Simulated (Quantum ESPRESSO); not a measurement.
# Bands by layer and vacuum level of monolayer SnO, part 3 of 10

Wanted: the bands by layer, the work function or ionisation potential, and valence spectra of monolayer SnO.

Quantum ESPRESSO 7.5; DFT, PBE, plane waves, ultrasoft GBRV pseudopotentials, scalar-relativistic (the session's first sound run).

So far, gap on the k-mesh (eV): step 2 (the crystal that the slab is cut from: self-consistent run) 0.0720.

## Step 4: Projected DOS and spectra

projwfc.x splits the states by atom and shell, which the spectra need, since each shell has its own cross section.

Contents of projwfc.in:

```
&projwfc
  prefix = 'pes'
  outdir = './tmp'
  filpdos = 'pes'
  ngauss = 0
  degauss = 0.00735
  DeltaE = 0.05
  Emin = -19.86
  Emax = 22.14
/
```

Run with:

```sh
> OMP_NUM_THREADS=1 mpirun -n 8 projwfc.x -nk 8 -in projwfc.in > projwfc.out
```

Output:

```text
[banner, memory and clock lines left out]
Program PROJWFC v.7.5 starts

          URL

     ./tmp/pes.save/

     IMPORTANT: XC functional enforced from input :
     Exchange-correlation= PBE
                           (   1   4   3   4   0   0   0)
     Any further DFT definition will be discarded
     Please, verify this is what you really want

     G-vector sticks info

     Check: negative core charge=   -0.000001

     Gaussian broadening (read from input): ngauss,degauss=   0    0.007350

     Calling projwave ....

  Problem Sizes
  natomwfc =           26
  nbnd     =           32
  nkstot   =          105
  npwx     =         2040
  nkb      =           62

     Atomic states used for projection
     (read from pseudopotential files):

     state #   1: atom   1 (Sn ), wfc  1 (l=2 m= 1)
     state #   2: atom   1 (Sn ), wfc  1 (l=2 m= 2)
     state #   3: atom   1 (Sn ), wfc  1 (l=2 m= 3)
     state #   4: atom   1 (Sn ), wfc  1 (l=2 m= 4)
     state #   5: atom   1 (Sn ), wfc  1 (l=2 m= 5)
     state #   6: atom   1 (Sn ), wfc  2 (l=0 m= 1)
     state #   7: atom   1 (Sn ), wfc  3 (l=1 m= 1)
     state #   8: atom   1 (Sn ), wfc  3 (l=1 m= 2)
     state #   9: atom   1 (Sn ), wfc  3 (l=1 m= 3)
     state #  10: atom   2 (Sn ), wfc  1 (l=2 m= 1)
     state #  11: atom   2 (Sn ), wfc  1 (l=2 m= 2)
     state #  12: atom   2 (Sn ), wfc  1 (l=2 m= 3)
     state #  13: atom   2 (Sn ), wfc  1 (l=2 m= 4)
     state #  14: atom   2 (Sn ), wfc  1 (l=2 m= 5)
     state #  15: atom   2 (Sn ), wfc  2 (l=0 m= 1)
     state #  16: atom   2 (Sn ), wfc  3 (l=1 m= 1)
     state #  17: atom   2 (Sn ), wfc  3 (l=1 m= 2)
     state #  18: atom   2 (Sn ), wfc  3 (l=1 m= 3)
     state #  19: atom   3 (O  ), wfc  1 (l=0 m= 1)
     state #  20: atom   3 (O  ), wfc  2 (l=1 m= 1)
     state #  21: atom   3 (O  ), wfc  2 (l=1 m= 2)
     state #  22: atom   3 (O  ), wfc  2 (l=1 m= 3)
     state #  23: atom   4 (O  ), wfc  1 (l=0 m= 1)
     state #  24: atom   4 (O  ), wfc  2 (l=1 m= 1)
     state #  25: atom   4 (O  ), wfc  2 (l=1 m= 2)
     state #  26: atom   4 (O  ), wfc  2 (l=1 m= 3)

 k =   0.0000000000  0.0000000000  0.0000000000
==== e(   1) =   -11.99520 eV ====
     psi = 0.440*[#   4]+0.440*[#  13]+0.060*[#  19]+0.060*[#  23]
    |psi|^2 = 1.000
==== e(   2) =   -11.54172 eV ====
     psi = 0.496*[#   4]+0.496*[#  13]+0.004*[#  20]+0.004*[#  24]
    |psi|^2 = 1.000
==== e(   3) =   -11.54047 eV ====
     psi = 0.248*[#   2]+0.248*[#   3]+0.248*[#  11]+0.248*[#  12]+0.002*[#  21]
          +0.002*[#  22]+0.002*[#  25]+0.002*[#  26]
    |psi|^2 = 1.000
==== e(   4) =   -11.54047 eV ====
     psi = 0.248*[#   2]+0.248*[#   3]+0.248*[#  11]+0.248*[#  12]+0.002*[#  21]
          +0.002*[#  22]+0.002*[#  25]+0.002*[#  26]
    |psi|^2 = 1.000
==== e(   5) =   -11.49785 eV ====
     psi = 0.500*[#   5]+0.500*[#  14]
    |psi|^2 = 1.000
==== e(   6) =   -11.48674 eV ====
     psi = 0.498*[#   1]+0.498*[#  10]+0.002*[#  20]+0.002*[#  24]
    |psi|^2 = 1.000
==== e(   7) =   -11.44134 eV ====
     psi = 0.500*[#   5]+0.500*[#  14]
    |psi|^2 = 1.000
==== e(   8) =   -11.43687 eV ====
     psi = 0.488*[#   1]+0.488*[#  10]+0.009*[#  19]+0.009*[#  23]+0.002*[#   6]
          +0.002*[#  15]
    |psi|^2 = 1.000
==== e(   9) =   -11.41043 eV ====
     psi = 0.249*[#   2]+0.249*[#   3]+0.249*[#  11]+0.249*[#  12]
    |psi|^2 = 1.000
==== e(  10) =   -11.41043 eV ====
     psi = 0.249*[#   2]+0.249*[#   3]+0.249*[#  11]+0.249*[#  12]
    |psi|^2 = 1.000
==== e(  11) =   -10.23374 eV ====
     psi = 0.354*[#  19]+0.354*[#  23]+0.092*[#   6]+0.092*[#  15]+0.041*[#   7]
          +0.041*[#  16]+0.012*[#   1]+0.012*[#  10]
    |psi|^2 = 0.998
==== e(  12) =    -7.51454 eV ====
     psi = 0.439*[#  19]+0.439*[#  23]+0.060*[#   4]+0.060*[#  13]
    |psi|^2 = 0.997
==== e(  13) =     2.34318 eV ====
     psi = 0.267*[#  20]+0.267*[#  24]+0.229*[#   6]+0.229*[#  15]+0.002*[#   1]
          +0.002*[#  10]
    |psi|^2 = 0.996
==== e(  14) =     3.37423 eV ====
     psi = 0.351*[#   6]+0.351*[#  15]+0.112*[#   7]+0.112*[#  16]+0.035*[#  19]
          +0.035*[#  23]
    |psi|^2 = 0.996
==== e(  15) =     3.70930 eV ====
     psi = 0.191*[#  21]+0.191*[#  22]+0.191*[#  25]+0.191*[#  26]+0.056*[#   8]
          +0.056*[#   9]+0.056*[#  17]+0.056*[#  18]+0.002*[#   2]+0.002*[#   3]
          +0.002*[#  11]+0.002*[#  12]
    |psi|^2 = 0.996
==== e(  16) =     3.70930 eV ====
     psi = 0.191*[#  21]+0.191*[#  22]+0.191*[#  25]+0.191*[#  26]+0.056*[#   8]
          +0.056*[#   9]+0.056*[#  17]+0.056*[#  18]+0.002*[#   2]+0.002*[#   3]
          +0.002*[#  11]+0.002*[#  12]
    |psi|^2 = 0.996
[...]
psi = 0.490*[#  20]+0.490*[#  24]+0.004*[#   4]+0.004*[#  13]
[...]
psi = 0.234*[#  21]+0.234*[#  22]+0.234*[#  25]+0.234*[#  26]+0.014*[#   8]
          +0.014*[#   9]+0.014*[#  17]+0.014*[#  18]
[...]
psi = 0.234*[#  21]+0.234*[#  22]+0.234*[#  25]+0.234*[#  26]+0.014*[#   8]
          +0.014*[#   9]+0.014*[#  17]+0.014*[#  18]
[...]
psi = 0.259*[#   6]+0.259*[#  15]+0.206*[#  20]+0.206*[#  24]
[...]
psi = 0.339*[#   7]+0.339*[#  16]+0.099*[#  19]+0.099*[#  23]+0.053*[#   6]
          +0.053*[#  15]
[...]
psi = 0.374*[#   7]+0.374*[#  16]+0.003*[#  20]+0.003*[#  24]+0.002*[#   6]
          +0.002*[#  15]
[...]
psi = 0.176*[#   8]+0.176*[#   9]+0.176*[#  17]+0.176*[#  18]+0.046*[#  21]
          +0.046*[#  22]+0.046*[#  25]+0.046*[#  26]
[...]
psi = 0.176*[#   8]+0.176*[#   9]+0.176*[#  17]+0.176*[#  18]+0.046*[#  21]
          +0.046*[#  22]+0.046*[#  25]+0.046*[#  26]
[...]
psi = 0.225*[#   8]+0.225*[#   9]+0.225*[#  17]+0.225*[#  18]+0.011*[#  21]
          +0.011*[#  22]+0.011*[#  25]+0.011*[#  26]
[...]
psi = 0.225*[#   8]+0.225*[#   9]+0.225*[#  17]+0.225*[#  18]+0.011*[#  21]
          +0.011*[#  22]+0.011*[#  25]+0.011*[#  26]
[...]
+0.008*[#  15]
[...]
psi = 0.002*[#   7]+0.002*[#  16]
[...]
+0.002*[#  22]+0.002*[#  25]+0.002*[#  26]
[...]
+0.002*[#  22]+0.002*[#  25]+0.002*[#  26]
[...]
k =   0.0000000000  0.0000000000  0.0980881259
[...]
psi = 0.440*[#   4]+0.440*[#  13]+0.060*[#  19]+0.060*[#  23]
[...]
psi = 0.496*[#   4]+0.496*[#  13]+0.004*[#  20]+0.004*[#  24]
[...]
+0.002*[#  22]+0.002*[#  25]+0.002*[#  26]
[...]
+0.002*[#  11]+0.002*[#  12]
[...]
+0.002*[#  16]
[...]
+0.038*[#  15]
[...]
psi = 0.005*[#  20]+0.005*[#  24]
[...]
k =   0.0000000000  0.1000000000  0.0000000000
[...]
+0.004*[#  24]+0.003*[#   2]+0.003*[#   3]+0.003*[#  11]+0.003*[#  12]
          +0.001*[#  19]+0.001*[#  23]
[...]
+0.017*[#  13]+0.002*[#  21]+0.002*[#  22]+0.002*[#  25]+0.002*[#  26]
          +0.002*[#   1]+0.002*[#  10]
[...]
+0.005*[#  14]+0.002*[#  21]+0.002*[#  22]+0.002*[#  25]+0.002*[#  26]

[...]
+0.151*[#  12]+0.018*[#  19]+0.018*[#  23]+0.010*[#   4]+0.010*[#  13]
          +0.003*[#   6]+0.003*[#  15]+0.002*[#   7]+0.002*[#  16]
[...]
+0.001*[#  11]+0.001*[#  12]
[...]
+0.003*[#   8]+0.003*[#   9]+0.003*[#  17]+0.003*[#  18]
[...]
+0.002*[#  11]+0.002*[#  12]
[...]
+0.006*[#   7]+0.006*[#  16]+0.003*[#   4]+0.003*[#  13]
[...]
+0.002*[#   8]+0.002*[#   9]+0.002*[#  17]+0.002*[#  18]
[...]
+0.002*[#  21]+0.002*[#  22]+0.002*[#  25]+0.002*[#  26]
[...]
k =   0.0000000000  0.1000000000  0.0980881259
[...]
+0.001*[#  19]+0.001*[#  23]
[...]
+0.002*[#  25]+0.002*[#  26]
[...]
+0.002*[#   6]+0.002*[#  15]+0.001*[#   7]+0.001*[#  16]
[...]
+0.004*[#  19]+0.004*[#  23]+0.001*[#   1]+0.001*[#  10]
[...]
+0.006*[#   7]+0.006*[#  16]+0.003*[#   4]+0.003*[#  13]
[...]
k =   0.0000000000  0.1000000000  0.1961762519
[...]
+0.002*[#  25]+0.002*[#  26]+0.001*[#  19]+0.001*[#  23]
[...]
+0.003*[#   6]+0.003*[#  15]+0.003*[#   7]+0.003*[#  16]
[...]
+0.009*[#  17]+0.009*[#  18]+0.007*[#   6]+0.007*[#  15]
[...]
+0.002*[#  19]+0.002*[#  23]+0.001*[#   7]+0.001*[#  16]
[...]
psi = 0.002*[#   8]+0.002*[#   9]+0.002*[#  17]+0.002*[#  18]
[...]
k =   0.0000000000  0.1000000000  0.2942643778
[...]
+0.002*[#  21]+0.002*[#  22]+0.002*[#  25]+0.002*[#  26]
[...]
+0.003*[#   7]+0.003*[#  16]+0.002*[#   6]+0.002*[#  15]
[...]
+0.001*[#   8]+0.001*[#   9]+0.001*[#  17]+0.001*[#  18]
[...]
+0.004*[#  19]+0.004*[#  23]+0.004*[#   4]+0.004*[#  13]
[...]
psi = 0.001*[#   8]+0.001*[#   9]+0.001*[#  17]+0.001*[#  18]
[...]
k =   0.0000000000  0.1000000000 -0.3923525037
[...]
psi = 0.009*[#   7]+0.009*[#  16]+0.003*[#  19]+0.003*[#  23]
[...]
psi = 0.001*[#   8]+0.001*[#   9]+0.001*[#  17]+0.001*[#  18]
[...]
psi = 0.002*[#   8]+0.002*[#   9]+0.002*[#  17]+0.002*[#  18]
[...]
k =   0.0000000000  0.2000000000  0.0000000000
[...]
psi = 0.004*[#   7]+0.004*[#  16]
[...]
k =   0.0000000000  0.2000000000  0.0980881259
[...]
k =   0.0000000000  0.2000000000  0.1961762519
[...]
k =   0.0000000000  0.2000000000  0.2942643778
[...]
k =   0.0000000000  0.2000000000 -0.3923525037
[...]
psi =
[... cut ...]
[...]
psi = 0.450*[#   1]+0.450*[#  10]+0.049*[#   5]+0.049*[#  14]
[...]
psi = 0.002*[#   8]+0.002*[#   9]+0.002*[#  17]+0.002*[#  18]
[...]
k =   0.4000000000  0.4000000000  0.1961762519
[...]
+0.002*[#   3]+0.002*[#  11]+0.002*[#  12]
[...]
+0.023*[#   3]+0.023*[#  11]+0.023*[#  12]
[...]
+0.008*[#   6]+0.008*[#  15]+0.005*[#   7]+0.005*[#  16]
[...]
+0.012*[#  21]+0.012*[#  22]+0.012*[#  25]+0.012*[#  26]
[...]
+0.002*[#   4]+0.002*[#  13]+0.001*[#  20]+0.001*[#  24]
[...]
+0.003*[#  24]+0.002*[#   4]+0.002*[#  13]
[...]
+0.004*[#   8]+0.004*[#   9]+0.004*[#  17]+0.004*[#  18]
[...]
+0.004*[#  25]+0.004*[#  26]
[...]
+0.003*[#  17]+0.003*[#  18]+0.002*[#  20]+0.002*[#  24]
[...]
+0.001*[#  25]+0.001*[#  26]
[...]
+0.001*[#  23]
[...]
+0.002*[#  16]
[...]
+0.001*[#  24]
[...]
k =   0.4000000000  0.4000000000  0.2942643778
[...]
+0.006*[#  17]+0.006*[#  18]
[...]
+0.029*[#  12]+0.012*[#   1]+0.012*[#  10]
[...]
psi = 0.485*[#   5]+0.485*[#  14]+0.012*[#   1]+0.012*[#  10]
[...]
+0.060*[#  14]+0.029*[#   1]+0.029*[#  10]
[...]
+0.019*[#  13]
[...]
+0.005*[#   3]+0.005*[#  11]+0.005*[#  12]
[...]
+0.011*[#   3]+0.011*[#  11]+0.011*[#  12]
[...]
+0.008*[#   6]+0.008*[#  15]+0.005*[#   7]+0.005*[#  16]
[...]
+0.008*[#   4]+0.008*[#  13]
[...]
+0.001*[#   5]+0.001*[#  14]
[...]
+0.001*[#  18]
[...]
+0.014*[#  21]+0.014*[#  22]+0.014*[#  25]+0.014*[#  26]
[...]
+0.073*[#  18]
    |psi|^2 = 0.998
==== e(  17) =     7.02824 eV ====
     psi = 0.234*[#  21]+0.234*[#  22]+0.234*[#  25]+0.234*[#  26]+0.010*[#   8]
[...]
+0.002*[#   4]+0.002*[#  13]
    |psi|^2 = 0.992
==== e(  18) =     7.44784 eV ====
     psi = 0.245*[#  21]+0.245*[#  22]+0.245*[#  25]+0.245*[#  26]+0.003*[#  20]
          +0.003*[#  24]+0.002*[#   4]+0.002*[#  13]
    |psi|^2 = 0.993
==== e(  19) =     7.56506 eV ====
     psi = 0.216*[#   6]+0.216*[#  15]+0.176*[#   7]+0.176*[#  16]+0.033*[#  20]
          +0.033*[#  24]+0.033*[#  21]+0.033*[#  22]+0.033*[#  25]+0.033*[#  26]

    |psi|^2 = 0.985
==== e(  20) =     7.75293 eV ====
     psi = 0.196*[#   6]+0.196*[#  15]+0.177*[#   7]+0.177*[#  16]+0.062*[#  20]
          +0.062*[#  24]+0.025*[#  21]+0.025*[#  22]+0.025*[#  25]+0.025*[#  26]
          +0.003*[#   8]+0.003*[#   9]+0.003*[#  17]+0.003*[#  18]
    |psi|^2 = 0.984
==== e(  21) =    12.04332 eV ====
     psi = 0.167*[#   8]+0.167*[#   9]+0.167*[#  17]+0.167*[#  18]+0.095*[#  20]
          +0.095*[#  24]+0.021*[#  19]+0.021*[#  23]+0.006*[#  21]+0.006*[#  22]
          +0.006*[#  25]+0.006*[#  26]
    |psi|^2 = 0.923
==== e(  22) =    12.13507 eV ====
     psi = 0.164*[#   8]+0.164*[#   9]+0.164*[#  17]+0.164*[#  18]+0.040*[#  19]
          +0.040*[#  23]+0.039*[#  20]+0.039*[#  24]+0.021*[#   6]+0.021*[#  15]
          +0.010*[#  21]+0.010*[#  22]+0.010*[#  25]+0.010*[#  26]+0.007*[#   7]
          +0.007*[#  16]
    |psi|^2 = 0.910
==== e(  23) =    13.96403 eV ====
     psi = 0.129*[#   8]+0.129*[#   9]+0.129*[#  17]+0.129*[#  18]+0.051*[#  20]
          +0.051*[#  24]+0.049*[#   7]+0.049*[#  16]+0.031*[#  19]+0.031*[#  23]
          +0.029*[#   6]+0.029*[#  15]+0.021*[#  21]+0.021*[#  22]+0.021*[#  25]
          +0.021*[#  26]
    |psi|^2 = 0.921
==== e(  24) =    15.06142 eV ====
     psi = 0.194*[#   8]+0.194*[#   9]+0.194*[#  17]+0.194*[#  18]+0.048*[#  19]
          +0.048*[#  23]+0.035*[#  20]+0.035*[#  24]+0.008*[#  21]+0.008*[#  22]
          +0.008*[#  25]+0.008*[#  26]
    |ps
```

Wall time 1.4 s (8 MPI ranks of Arm Neoverse V2, shared host); 11 s of CPU time.

Numbers from this step:

| Item | Value |
| --- | --- |
| zero of energy | valence-band maximum |
| gap from the DOS mesh | 0.072 eV |
| share of occupied states in no projected shell | 0.0032 of the occupied states in the window |

The DOS has structure finer than the step of the table below, so its rows give means over 2 eV, whole bins alone (the curve runs from -22.4 to 11.8 eV). Peaks (eV: height): total -21.6: 72.7; O 2p -5.8: 2.19, -5.4: 2.62, -3.2: 2.51, -2.8: 2.28; Sn 5s -8.8: 1.20, -8.3: 1.09, -7.8: 0.789, -2.3: 0.784; Sn 5p 2.1: 1.74, 5.1: 1.70, 6.2: 2.49, 6.8: 2.19; O 2s -22.0: 1.50, -18.8: 1.84, -18.4: 2.22, -18.1: 1.58.

DOS against E, zero at the valence-band maximum; means over each step; values in states/eV/cell:

```csv
E (eV),total,O 2p,Sn 5s,Sn 5p,O 2s,Sn 4d
-20,0.680,0.00431,0.0597,0.0876,0.449,0.0783
-18,1.32,0.00476,0.0182,0.127,0.991,0.177
-16,0,0,0,0,0,0
-14,0,0,0,0,0,0
-12,0,0,0,0,0,0
-10,0.134,0.0665,0.0579,0.00839,3.4e-4,3.6e-4
-8,1.51,0.724,0.672,0.0593,0.0439,0.00343
-6,2.21,1.47,0.188,0.482,0.0432,0.00985
-4,2.21,1.75,0.0729,0.326,0.0267,0.00942
-2,1.73,0.811,0.443,0.438,0.00743,0.00294
0,0.280,0.0836,0.0957,0.0809,0.00829,3.3e-4
2,1.56,0.240,0.159,0.953,0.0986,0.00156
4,1.64,0.258,0.145,0.999,0.0451,0.00117
6,2.35,0.300,0.0488,1.65,0.0413,7.6e-4
8,1.54,0.115,0.0153,0.486,0.00662,2.1e-4
10,1.01,0.0169,0.00149,0.0735,0.00318,0
```

Maxima picked by a test of local sharpness, so broad peaks and shoulders can be missing; peaks within 0.45 eV of a curve's cut are left out. Valence peaks, by row, the first 40 of 66 rows:

```
photon energy (eV)  binding energy (eV)  height (% of the maximum within 13 eV)  main shell  its share (%)
              21.2                8.738                                   49.57        O 2p          97.41
              21.2                8.238                                   44.78        O 2p          97.87
              21.2                7.788                                   32.63        O 2p          98.11
              21.2                6.088                                   81.02        O 2p          91.43
              21.2                5.788                                   86.97        O 2p          91.47
              21.2                5.338                                   99.33        O 2p          92.67
              21.2                4.888                                   77.09        O 2p          94.13
              21.2                4.438                                   71.83        O 2p          95.32
              21.2                4.038                                   79.18        O 2p          94.19
              21.2                3.638                                    82.5        O 2p          95.28
              21.2                3.188                                     100        O 2p           95.4
              21.2                2.738                                   85.98        O 2p           93.6
              21.2                2.238                                   42.73        O 2p          79.37
              21.2                1.738                                   32.33        O 2p          78.22
                60                21.59                                    7815       Sn 4d          99.88
                60                18.69                                   91.82       Sn 4d          59.64
                60                18.44                                   103.6       Sn 4d          58.44
                60                18.09                                   67.35       Sn 4d           56.3
                60                6.088                                   79.87        O 2p          94.43
                60                5.788                                   84.88        O 2p          95.43
                60                5.338                                   97.72        O 2p          95.92
                60                4.888                                   76.91        O 2p          96.07
                60                4.438                                   72.49        O 2p          96.17
                60                4.038                                   78.71        O 2p          96.48
                60                3.638                                   82.79        O 2p          96.69
                60                3.188                                     100        O 2p          97.14
                60                2.738                                   84.74        O 2p          96.71
               100                21.59                                    1591       Sn 4d          99.25
               100                18.69                                   84.51        O 2s          85.51
               100                18.44                                   97.78        O 2s          86.49
               100                18.09                                   66.23        O 2s          87.72
               100                6.088                                   80.07        O 2p          94.51
               100                5.788                                   84.79        O 2p          95.85
               100                5.338                                    97.8        O 2p          96.15
               100                4.888                                   76.63        O 2p          96.74
               100                4.438                                    72.2        O 2p          96.87
               100                4.038                                   78.43        O 2p          97.14
               100                3.638                                   82.68        O 2p          97.14
               100                3.188                                     100        O 2p          97.46
               100                2.738                                   85.07        O 2p          96.65
```

The spectra weight each projected shell by its atomic cross section (Dirac–Hartree–Slater) and angular factor, for unpolarised light with the analyser at 90° from the beam. Broadening, on top of any smearing of the DOS itself: a Gaussian of 0.15 eV and a Lorentzian of 0.05 eV plus 0 times the binding energy (full widths). Curves are cut 10 eV under the photon energy, above any shell that the free atom's threshold puts out of reach, or at the lower edge of the window: 11.2 eV at 21.2 eV, 22.4 eV at 60 eV, 22.4 eV at 100 eV, 22.4 eV at 1486.7 eV and 22.4 eV at 5414.7 eV. Dipole terms alone, which is rough above 3 keV; no background, satellites or final-state effects.

How the area divides among the shells (%):

```csv
shell,21.2 eV,60 eV,100 eV,1486.7 eV,5414.7 eV
Sn 4d,0.0,86.0,51.5,90.3,77.6
Sn 5s,0.1,0.2,1.4,2.8,11.8
Sn 5p,7.4,0.1,0.3,1.6,4.4
O 2s,0.0,2.1,12.4,4.7,5.9
O 2p,92.6,11.6,34.4,0.7,0.2
```

(Part 3 of 10 ends here.)

[Logs are printed without paths, hosts, clocks, repeated set-up lines and the standing remarks that a program may print on its own settings, such as how far it seeks lower states.]

[Hosts, paths, dates, database ids (printed as entryN), source tags and the programs' standing remarks are cut or masked in the printed files.]

[Maps of the electrostatic potential energy from the unnamed code leave out the sawtooth potential of an applied field or a dipole correction, so their vacuum need not be flat; work functions include it.]
